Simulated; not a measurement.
## Bands by layer and vacuum level of monolayer T-GeI2

Wanted: the bands by layer, the work function or ionisation potential, and valence spectra of monolayer T-GeI2.

Program: an electronic-structure code. Level of theory: DFT, PBEsol, plane-wave PAW, default files, scalar-relativistic, in the first sound run; inputs show where later runs differ. Results are calculated unless marked as measured.

## Step 1: The structure

The cell holds 3 atoms: 2 I and 1 Ge. Cell: a = 4.130 Å, b = 4.130 Å, c = 18.395 Å, α = 90.0°, β = 90.0°, γ = 120.0°. It derives from GeI2. How the cell was made: sheets cut from a layered crystal; 1 sheet. Regions: L1, 1 atom (1 I); L2, 1 atom (1 Ge); L3, 1 atom (1 I). Vacuum lies along c.

Structure file:

```cif
data_structure
_symmetry_space_group_name_H-M 'P 1'
_symmetry_Int_Tables_number 1
_cell_length_a 4.1300
_cell_length_b 4.1300
_cell_length_c 18.3950
_cell_angle_alpha 90.000
_cell_angle_beta 90.000
_cell_angle_gamma 120.000
_cell_volume 271.73
loop_
_atom_site_label
_atom_site_type_symbol
_atom_site_fract_x
_atom_site_fract_y
_atom_site_fract_z
_atom_site_occupancy
I1 I 0.33333 0.66667 0.59228 1
Ge2 Ge 0.00000 0.00000 0.50000 1
I3 I 0.66667 0.33333 0.40772 1
```

## Step 2: Relaxing the atoms

The cut or typed positions aren't at rest, and spectra shift with geometry, so the relaxation comes first. A dispersion term is on.

input.yaml

```yaml
crystal:
  lattice:
    - [4.13, 0.0, 0.0]
    - [-2.065, 3.576684918, 0.0]
    - [0.0, 0.0, 18.395]
  atoms:
    - { symbol: I, position: [0.333333333, 0.666666667, 0.592280511] }
    - { symbol: Ge, position: [0.0, 0.0, 0.5] }
    - { symbol: I, position: [0.666666667, 0.333333333, 0.407719489] }
kpoints:
  mp_grid: { grid: [6, 6, 1] }
scf:
  occupations: { method: fermi_dirac, width: 0.02 }
  n_extra_bands: 8
hamiltonian:
  xc: pbesol
  pseudopotentials: { kind: paw }
  dispersion: d3bj
output:
  forces: true
  write_potential: true
  volumetric_format: []
relax:
  f_tol: 0.03
  max_steps: 45
```

Launch:

```console
$ dft run input.yaml --threads 4 --pin off --max-ram 10240MiB --backend cpu --events-out ev --progress --plain --runs-dir out
```

Numbers of over 12 decimals in the logs are rounded to 6 here.

Output:

```text
scf.n_extra_bands = 8 over 24 filled bands (N_el = 48.0): the run solves 32 bands
Engine: dft, aarch64-unknown-linux-gnu
Pseudopotentials: kind: paw
Pseudopotential: I, paw, valence charge 17, recommended cutoff 420 eV (normal), I.paw
Pseudopotential: Ge, paw, valence charge 14, recommended cutoff 420 eV (normal), Ge.paw
Functional definition: PBEsol
  exchange = pbesol_x
  correlation = pbesol_c
Crystal: 3 atoms, lattice volume = 271.726 Å³
Basis set: ecut = 420 eV, 5257 PW (Γ), exchange–correlation on 60×60×250 points (8 copies of the dense FFT grid, shifted against one another)
Bands: 32, of which v1, the nominal top of the filled ones, is band 24 counted from 1 (23 counted from 0)
Symmetry: 12 space group operations
Space group: P-3m1 (ITA 164), of the structure as read, at distance tolerance 6.5e-5 Å
k-points: 7 of 36
Non-local potential: I, projectors of the file, l = 0: 2, l = 1: 2, l = 2: 2, l = 3: 2
Non-local potential: Ge, projectors of the file, l = 0: 2, l = 1: 2, l = 2: 3, l = 3: 1
PAW form: soft (Blöchl's): semilocal exchange-correlation on the pseudo side does not see the compensation charge
PAW frozen core: I, regenerated for the run's functional, and the local potential with it (the file was generated under x = pbe(κ = 0.804, μ = 0.219515), c = pbe(β = 0.066725))
PAW frozen core: Ge, regenerated for the run's functional, and the local potential with it (the file was generated under x = pbe(κ = 0.804, μ = 0.219515), c = pbe(β = 0.066725))
PAW one-centre angular grid: I, 590 points (default); XC on 64 Gauss nodes
PAW one-centre angular grid: Ge, 590 points (default); XC on 64 Gauss nodes
Initial density: superposition of atomic densities (neutral atoms: chi_scale 0, normalization atom), corrected by the library's trained network
Initial wavefunctions: pseudopotential atomic-orbital guess
Functional: x = pbesol(κ = 0.804, μ = 0.123457), c = pbesol(β = 0.046)
SCF iter   1: F=—  HF=-19119.603329 eV  |F-HF|=—  |Δ(HF+E_count)|=         —  Δρ=1.26e-3  dr2=1.12e-2  ethr=1.77e-3  ⟨swp⟩=10.9  Hψ=1272  notcnv=0
preconditioner: auto → Resta (q_TF=auto, 2.044 Å⁻¹)  ε∞=1.8  [insulator: Δε(μ)=1.969 eV  Ē_g=10.442 eV  σ=0.020 eV  W_gap=1.00  n_scr=52 (ndim 8)  ℏωp=9.6 eV  f_vac=0.625  D(μ)=0.00/eV (n_scr^D=0)  ε∞_Penn≈1.8  vacuum switching on, ρ_ref=7.9e-3 e/Å³]
SCF iter   2: F=—  HF=-19119.599782 eV  |F-HF|=—  |Δ(HF+E_count)|=   3.55e-3  Δρ=6.76e-4  dr2=1.12e-3  ethr=2.33e-5  ⟨swp⟩=3.1  Hψ=431  notcnv=0  defer=23
SCF iter   3: F=—  HF=-19119.600123 eV  |F-HF|=—  |Δ(HF+E_count)|=   3.41e-4  Δρ=2.37e-4  dr2=1.88e-4  ethr=2.33e-6  ⟨swp⟩=2.6  Hψ=338  notcnv=0  defer=23
SCF iter   4: F=—  HF=-19119.600302 eV  |F-HF|=—  |Δ(HF+E_count)|=   1.78e-4  Δρ=8.63e-5  dr2=2.51e-5  ethr=3.92e-7  ⟨swp⟩=2.3  Hψ=332  notcnv=0  defer=23
iter 5 did not close the SCF: its close was put off for the readings that it lacked (scf_convergence_deferred on its scf_iter line)
SCF iter   5: F=-19119.600330 eV  HF=-19119.600327 eV  |F-HF|=2.41e-6  |Δ(HF+E_count)|=   2.55e-5  Δρ=2.14e-5  dr2=2.18e-6  ethr=5.24e-8  ⟨swp⟩=2.3  Hψ=320  notcnv=0  defer=23
SCF iter   6: F=-19119.600330 eV  HF=-19119.600330 eV  |F-HF|=9.39e-7  |Δ(HF+E_count)|=   2.20e-6  Δρ=7.63e-6  dr2=2.18e-7  ethr=4.54e-9  ⟨swp⟩=8.1  Hψ=1472  notcnv=0
SCF 1 converged in 6 iterations: F = -19119.600330 eV  dr2 = 2.18e-7
  greatest PAW one-centre occupation: 0.999 electrons in one spin orbital (limit 2), on the I atom at site 2 (counted from 0), in its partial waves of l = 2
relax step   1: F+E_penalty+E_count = -19119.60033049 eV  Δ(F+E_penalty+E_count) = +0.000e0 eV  max|allowed force component| = 2.556e-1 eV/Å  Δτ_max = 0.0000 Å  (6 SCF iters, dr2 threshold 2.25e-5 eV, accepted)
Initial density: handed on by an earlier stage of this run
Initial wavefunctions: those handed on with the density
iter 1 solved again at ethr=3.98e-5 eV; its pass at ethr=3.10e-3 eV (dr2=1.91e-2 eV) is discarded
SCF iter   1: F=—  HF=-19119.612769 eV  |F-HF|=—  |Δ(HF+E_count)|=         —  Δρ=1.78e-3  dr2=1.52e-2  ethr=3.98e-5  ⟨swp⟩=2.1  Hψ=878  notcnv=0  defer=21
preconditioner: auto → Resta (q_TF=auto, 2.044 Å⁻¹)  ε∞=1.9  [insulator: Δε(μ)=2.198 eV  Ē_g=10.360 eV  σ=0.020 eV  W_gap=1.00  n_scr=52 (ndim 8)  ℏωp=9.6 eV  f_vac=0.617  D(μ)=0.00/eV (n_scr^D=0)  ε∞_Penn≈1.9  vacuum switching on, ρ_ref=7.8e-3 e/Å³]
SCF iter   2: F=—  HF=-19119.609651 eV  |F-HF|=—  |Δ(HF+E_count)|=   3.12e-3  Δρ=8.14e-4  dr2=2.17e-3  ethr=3.16e-5  ⟨swp⟩=3.3  Hψ=319  notcnv=0  defer=21
SCF iter   3: F=—  HF=-19119.609184 eV  |F-HF|=—  |Δ(HF+E_count)|=   4.66e-4  Δρ=4.65e-4  dr2=3.30e-4  ethr=4.51e-6  ⟨swp⟩=3.1  Hψ=407  notcnv=0  defer=21
SCF iter   4: F=—  HF=-19119.609133 eV  |F-HF|=—  |Δ(HF+E_count)|=   5.09e-5  Δρ=1.40e-4  dr2=3.23e-5  ethr=6.88e-7  ⟨swp⟩=1.7  Hψ=219  notcnv=0  defer=21
SCF iter   5: F=-19119.609131 eV  HF=-19119.609131 eV  |F-HF|=6.30e-7  |Δ(HF+E_count)|=   2.37e-6  Δρ=1.96e-5  dr2=8.69e-7  ethr=8.50e-9  ⟨swp⟩=9.1  Hψ=1587  notcnv=0
SCF 2 converged in 5 iterations: F = -19119.609131 eV  dr2 = 8.69e-7
relax step   2: F+E_penalty+E_count = -19119.60913147 eV  Δ(F+E_penalty+E_count) = -8.801e-3 eV  max|allowed force component| = 1.442e-1 eV/Å  Δτ_max = 0.0848 Å  (5 SCF iters, dr2 threshold 4.08e-6 eV, accepted)
SCF iter   1: F=—  HF=-19119.614222 eV  |F-HF|=—  |Δ(HF+E_count)|=         —  Δρ=6.33e-4  dr2=2.03e-3  ethr=3.91e-5  ⟨swp⟩=6.1  Hψ=588  notcnv=0  defer=23
preconditioner: auto → Resta (q_TF=auto, 2.044 Å⁻¹)  ε∞=1.8  [insulator: Δε(μ)=2.102 eV  Ē_g=10.392 eV  σ=0.020 eV  W_gap=1.00  n_scr=52 (ndim 8)  ℏωp=9.6 eV  f_vac=0.621  D(μ)=0.00/eV (n_scr^D=0)  ε∞_Penn≈1.8  vacuum switching on, ρ_ref=7.8e-3 e/Å³]
SCF iter   2: F=—  HF=-19119.613804 eV  |F-HF|=—  |Δ(HF+E_count)|=   4.18e-4  Δρ=2.77e-4  dr2=2.79e-4  ethr=4.24e-6  ⟨swp⟩=2.0  Hψ=351  notcnv=0  defer=23
SCF iter   3: F=—  HF=-19119.613724 eV  |F-HF|=—  |Δ(HF+E_count)|=   7.98e-5  Δρ=1.64e-4  dr2=3.74e-5  ethr=5.81e-7  ⟨swp⟩=3.0  Hψ=369  notcnv=0  defer=23
SCF iter   4: F=—  HF=-19119.613717 eV  |F-HF|=—  |Δ(HF+E_count)|=   7.39e-6  Δρ=4.04e-5  dr2=2.55e-6  ethr=7.79e-8  ⟨swp⟩=2.0  Hψ=250  notcnv=0  defer=23
SCF iter   5: F=-19119.613717 eV  HF=-19119.613717 eV  |F-HF|=9.49e-8  |Δ(HF+E_count)|=   2.23e-7  Δρ=5.85e-6  dr2=8.29e-8  ethr=2.71e-9  ⟨swp⟩=10.1  Hψ=1482  notcnv=0
SCF 3 converged in 5 iterations: F = -19119.613717 eV  dr2 = 8.29e-8
relax step   3: F+E_penalty+E_count = -19119.61371679 eV  Δ(F+E_penalty+E_count) = -4.585e-3 eV  max|allowed force component| = 8.629e-3 eV/Å  Δτ_max = 0.0298 Å  (5 SCF iters, dr2 threshold 1.30e-6 eV, accepted)
iter 1 solved again at ethr=1.73e-10 eV; its pass at ethr=3.10e-3 eV (dr2=8.30e-8 eV) is discarded
SCF iter   1: F=—  HF=-19119.613719 eV  |F-HF|=—  |Δ(HF+E_count)|=         —  Δρ=5.86e-6  dr2=8.30e-8  ethr=1.73e-10  ⟨swp⟩=1.0  Hψ=620  notcnv=0  defer=23
preconditioner: auto → Resta (q_TF=auto, 2.044 Å⁻¹)  ε∞=1.8  [insulator: Δε(μ)=2.111 eV  Ē_g=10.394 eV  σ=0.020 eV  W_gap=1.00  n_scr=52 (ndim 8)  ℏωp=9.6 eV  f_vac=0.621  D(μ)=0.00/eV (n_scr^D=0)  ε∞_Penn≈1.8  vacuum switching on, ρ_ref=7.8e-3 e/Å³]
SCF iter   2: F=-19119.613717 eV  HF=-19119.613717 eV  |F-HF|=4.74e-8  |Δ(HF+E_count)|=   2.65e-6  Δρ=3.24e-6  dr2=2.92e-8  ethr=1.73e-10  ⟨swp⟩=8.0  Hψ=1158  notcnv=0
SCF 4 converged in 2 iterations: F = -19119.613717 eV  dr2 = 2.92e-8
relax step   4: F+E_penalty+E_count = -19119.61371679 eV  Δ(F+E_penalty+E_count) = -3.758e-9 eV  max|allowed force component| = 8.621e-3 eV/Å  Δτ_max = 0.0000 Å  (2 SCF iters, accepted)
NSCF: frozen V_eff on 7 k-points
the band table was solved once a step of the walk had ended and its energy, with any forces and stress, was formed, with the checks that follow a solve (1500 applications of the Hamiltonian). They found nothing against the state; the energy, forces and stress were not computed again (output.eigenvalues in the input reference)
WARN: The input density's exchange-correlation potential varies sharply where the density is thin. Do not read a vacuum level from v_tot or v_xc, or from such a field of the output density. On a cell that repeats whose density bears no net charge and no dipole along the vacuum's axis use v_es (v_loc + v_h of the components); under efield.dipole_correction with no amplitude use v_es + v_field, which holds any external [...]
SCF converged after 2 iterations
Free energy (F): -19119.613717 eV
Harris-Foulkes:  -19119.613717 eV  (|F-HF|=4.74e-8)
Internal energy: -19119.613717 eV  (E = F + TS)
E sigma→0 (E₀):  -19119.613717 eV
Fermi energy:    -0.128298 eV
--- Per-component energies (eV) ---
  E_band       = -1274.853511
  E_kinetic    = 487.328302
  E_local      = -27774.809834  (includes V_loc(G=0)·N_el)
  E_nonlocal   = 235.706393
  E_hartree    = 13614.977334
  E_xc         = -328.595389
  E_vxc        = -320.291026  (∫ρ·V_xc dr)
  E_paw        = -11444.352333  (= ΣΔE_a)
  E_vpaw       = -1132.752657  (= ΣTr[D̂ρ^β])
  E_aug_tail   = 0.000320  (compensation charges beyond the density's cutoff)
  E_ewald      = 6088.975838
  E_disp       = -0.586570  (pairwise vdW)
  E_core_change = 1.742220  (= ΣΔE_core)
  E_smearing   = -0.000000  (= −TS)
  E_closure    = 0.000000  (closes the sum)
  Σ components = -19119.613717   (vs F -19119.613717, Δ=0.00e0)
--- Forces (eV/Å), atoms counted from 1 ---
  atom   1  I      0.00000000    -0.00000000    -0.00862079
  atom   2  Ge     0.00000000     0.00000000     0.00000000
  atom   3  I      0.00000000     0.00000000     0.00862079
  max |Σ_I F_I| component: 0.00e0 eV/Å
--- Band table (eV; the first three rows and the last of 7) ---
  k-point 0: bands = [... 20 lower, -2.3596, -2.1080, -2.1080, -1.7391, 0.9093, 1.5024, 1.5024, 3.8821, ... 4 higher]
  k-point 1: bands = [... 20 lower, -2.8993, -2.8762, -2.0645, -1.2020, 1.2966, 1.8384, 2.0806, 4.2513, ... 4 higher]
  k-point 2: bands = [... 20 lower, -3.4661, -2.8123, -2.2759, -1.9249, 1.6442, 2.2471, 2.4504, 3.9319, ... 4 higher]
  k-point 6: bands = [... 20 lower, -4.6538, -2.8926, -2.8926, -1.6471, 2.2766, 2.2766, 2.8693, 5.9144, ... 4 higher]
--- Relaxed structure (4 steps of the walk, 4 accepted, 0 SCFs on fresh bases) ---
  F+E_penalty+E_count = -19119.61371679 eV   max|allowed force component| = 8.621e-3 eV/Å
  atoms:
    - { symbol: I, position: [0.333333, 0.666667, 0.595267] }
    - { symbol: Ge, position: [0, 0, 0.5] }
    - { symbol: I, position: [0.666667, 0.333333, 0.404733] }
```

It took 3.7 s on 4 threads of Arm Neoverse V1, shared host; peak memory 0.58 GiB; 12 s of CPU time.

Step by step:

| step | energy less that of the first step (eV) | largest force component (eV/Å) |
| --- | --- | --- |
| 1 | 0.0000 | 0.2556 |
| 2 | -0.0088 | 0.1442 |
| 3 | -0.0134 | 0.0086 |
| 4 | -0.0134 | 0.0086 |

Forces are held to the 12 operations that the run works with; a distortion that breaks them can't arise in this run.

The atoms that moved most (Å):

| atom | dx | dy | dz | length |
| --- | --- | --- | --- | --- |
| I1 | 0.000 | 0.000 | 0.055 | 0.055 |
| I3 | 0.000 | 0.000 | -0.055 | 0.055 |

Final coordinates:

```xyz
3
Lattice="4.1300 0.0000 0.0000 -2.0650 3.5767 0.0000 0.0000 0.0000 18.3950" Properties=species:S:1:pos:R:3
I     0.0000    2.3845   10.9499
Ge    0.0000    0.0000    9.1975
I     2.0650    1.1922    7.4451
```

This step gave:

| Item | Value |
| --- | --- |
| free energy | -19119.6137 eV |
| Fermi energy | -0.1283 eV |
| symmetry operations | 12 |
| gap on the k-mesh | 2.111 eV |
| ionisation potential, upper face | 5.657 eV |
| upper vacuum level less the lowest empty level (Kohn–Sham affinity) | 3.546 eV |
| ionisation potential, lower face | 5.657 eV |

The relaxation ends 4.5 meV an atom lower, with a largest force component of 0.0086 eV/Å.

## Step 3: Bands by layer

The main run: bands along the zone's path, the projected DOS and the planar potential.

input.yaml

```yaml
crystal:
  lattice:
    - [4.1300000002, 0.0, 0.0]
    - [-2.0650000001, 3.5766849178, 0.0]
    - [0.0, 0.0, 18.395]
  atoms:
    - { symbol: I, position: [0.3333333333, 0.6666666667, 0.5952667693] }
    - { symbol: Ge, position: [0.0, 0.0, 0.5] }
    - { symbol: I, position: [0.6666666667, 0.3333333333, 0.4047332307] }
kpoints:
  mp_grid: { grid: [6, 6, 1] }
scf:
  occupations: { method: fermi_dirac, width: 0.02 }
  n_extra_bands: 8
hamiltonian:
  xc: pbesol
  pseudopotentials: { kind: paw }
output:
  forces: true
  write_potential: true
  volumetric_format: []
  efg: { contact_densities: true }
  dos:
    projected: true
    de: 0.05
    e_range: [-30, 12]
    method: { smearing: { sigma: 0.12, scheme: gaussian } }
  eigenstates:
    kpoints:
      - [0.33333333, 0.33333333, 0.0]
      - [0.31666667, 0.31666667, 0.0]
      - [0.3, 0.3, 0.0]
      - [0.28333333, 0.28333333, 0.0]
      - [0.26666667, 0.26666667, 0.0]
      - [0.25, 0.25, 0.0]
      # [... 40 more points ...]
      - [0.36666667, 0.26666667, 0.0]
      - [0.35, 0.3, 0.0]
    e_range: [-8.0, 6.0]
    unfold:
      supercell_matrix: [[1, 0, 0], [0, 1, 0], [0, 0, 1]]
      layers:
        axis: 3
        edges: [0.187283, 0.42855, 0.467382, 0.532618, 0.57145, 0.812717]
```

Output:

```text
[...]
I: output.efg is read without spin–orbit coupling, which moves field gradients at and beside such atoms by some per cent and up to a factor of two; PAW files take it under magnetization.noncollinear and magnetization.spin_orbit
[...]
Crystal: 3 atoms, lattice volume = 271.726 Å³
Basis set: ecut = 420 eV, 5257 PW (Γ), exchange–correlation on 60×60×250 points (8 copies of the dense FFT grid, shifted against one another)
Bands: 32, of which v1, the nominal top of the filled ones, is band 24 counted from 1 (23 counted from 0)
Symmetry: 12 space group operations
[...]
k-points: 7 of 36
[...]
SCF iter   1: F=—  HF=-19119.029703 eV  |F-HF|=—  |Δ(HF+E_count)|=         —  Δρ=1.23e-3  dr2=1.04e-2  ethr=1.77e-3  ⟨swp⟩=10.7  Hψ=1269  notcnv=0  defer=2
[...]
SCF iter   7: F=-19119.027147 eV  HF=-19119.027147 eV  |F-HF|=2.18e-8  |Δ(HF+E_count)|=   1.05e-6  Δρ=1.61e-6  dr2=1.56e-8  ethr=2.08e-10  ⟨swp⟩=18.4  Hψ=1799  notcnv=0
SCF 1 converged in 7 iterations: F = -19119.027147 eV  dr2 = 1.56e-8
[...]
NSCF: frozen V_eff on 48 k-points
[...]
SCF converged after 7 iterations
Free energy (F): -19119.027147 eV
[...]
Internal energy: -19119.027147 eV  (E = F + TS)
E sigma→0 (E₀):  -19119.027147 eV
Fermi energy:    -0.128538 eV
[...]
--- Forces (eV/Å), atoms counted from 1 ---
  atom   1  I      0.00000000     0.00000000     0.04024723
  atom   2  Ge     0.00000000     0.00000000     0.00000000
  atom   3  I      0.00000000    -0.00000000    -0.04024723
  max |Σ_I F_I| component: 6.94e-18 eV/Å
--- PAW observables at the nuclei: V_zz in 10²¹ V/m², potentials from the cell's mean, atoms counted from 1 ---
  atom   1  I  V_zz =    +3.073552   η = 0.0000   by run symmetry: allowed
            electrostatic potential = -8879.116084 V   contact ρ = 1601692.163594 e/Å³
  atom   2  Ge V_zz =    +0.234972   η = 0.0000   by run symmetry: allowed
            electrostatic potential = -4311.382056 V   contact ρ = 209915.301281 e/Å³
  atom   3  I  V_zz =    +3.073552   η = 0.0000   by run symmetry: allowed
            electrostatic potential = -8879.116084 V   contact ρ = 1601692.163594 e/Å³
--- Band table (eV; the first three rows and the last of 7) ---
  k-point 0: bands = [... 20 lower, -2.3599, -2.1083, -2.1083, -1.7394, 0.9091, 1.5021, 1.5021, 3.8834, ... 4 higher]
  k-point 1: bands = [... 20 lower, -2.8995, -2.8764, -2.0647, -1.2023, 1.2963, 1.8382, 2.0803, 4.2522, ... 4 higher]
  k-point 2: bands = [... 20 lower, -3.4663, -2.8125, -2.2762, -1.9251, 1.6439, 2.2469, 2.4502, 3.9317, ... 4 higher]
  k-point 6: bands = [... 20 lower, -4.6541, -2.8928, -2.8928, -1.6473, 2.2763, 2.2763, 2.8690, 5.9142, ... 4 higher]
```

Run time: 6 s. Hardware: 4 threads; peak memory 0.65 GiB.

Reading the cycles: dr2 is the Hartree energy of the density residual (eV), the measure of convergence; HF is the Harris–Foulkes estimate of the energy, which meets the free energy F at convergence.

Numbers from this step:

| Property | Result |
| --- | --- |
| free energy | -19119.0271 eV |
| Fermi energy | -0.1285 eV |
| zero of energy | valence-band maximum |
| share of occupied states in no projected shell | 0.0035 of the occupied states in the window |
| ionisation potential, upper face | 5.616 eV |
| upper vacuum level less the lowest empty level (Kohn–Sham affinity) | 3.547 eV |
| ionisation potential, lower face | 5.616 eV |
| gap on the path | 2.069 eV |

A(k,E), total over k along the path and E. Zero: valence-band maximum.

Values in eV⁻¹, 12 rows by 16 columns, each cell a mean:
```
2.50 2.04 2.00 1.65 0.80 0.15 0.10 0.11 0.42 1.30 1.78 1.89 1.92 1.91 2.28 2.55
0.55 1.01 1.10 1.45 2.32 2.57 2.05 2.22 2.43 1.78 1.35 1.23 1.20 1.20 0.79 0.51
0.04 0.05 0.07 0.08 0.14 0.50 1.11 0.91 0.41 0.15 0.09 0.08 0.08 0.06 0.05 0.04
0.04 0.04 0.05 0.06 0.07 0.08 0.09 0.09 0.08 0.06 0.04 0.04 0.04 0.04 0.04 0.04
0.20 0.39 0.84 0.98 1.04 0.98 0.32 0.72 1.04 0.68 0.12 0.07 0.06 0.07 0.15 0.19
0.94 0.81 0.44 0.40 1.09 2.05 3.65 2.50 1.22 1.42 1.93 1.68 1.51 1.16 1.01 0.95
2.00 1.90 1.90 2.45 2.21 2.84 2.18 2.95 3.06 2.10 1.46 1.51 1.74 1.93 1.97 1.98
0.22 0.89 1.20 1.30 1.96 0.46 0.17 0.22 1.11 1.44 1.83 2.01 2.02 1.82 0.74 0.21
2.87 2.15 1.94 1.30 0.12 0.05 0.04 0.04 0.08 0.77 0.95 0.31 0.21 0.44 1.75 2.82
0.23 0.28 0.13 0.05 0.03 0.03 0.02 0.02 0.03 0.04 0.22 0.90 1.02 0.98 0.78 0.26
0.03 0.03 0.03 0.02 0.02 0.02 0.02 0.02 0.02 0.02 0.02 0.03 0.04 0.04 0.04 0.03
0.02 0.02 0.01 0.01 0.02 0.12 0.15 0.14 0.06 0.01 0.01 0.01 0.02 0.02 0.02 0.02
```
Columns: k along the path (Å⁻¹) from 0 to 2.40; rows upwards: E (eV) from -6.63 to 4.19.

(Part 1 of 3 ends here.)

[Logs are printed without paths, hosts, clocks, repeated set-up lines and the standing remarks that a program may print on its own settings, such as how far it seeks lower states.]

[Hosts, paths, dates, database ids (printed as entryN), source tags and the programs' standing remarks are cut or masked in the printed files.]

[Maps of the electrostatic potential energy from the program leave out the sawtooth potential of an applied field or a dipole correction, so their vacuum need not be flat; work functions include it.]
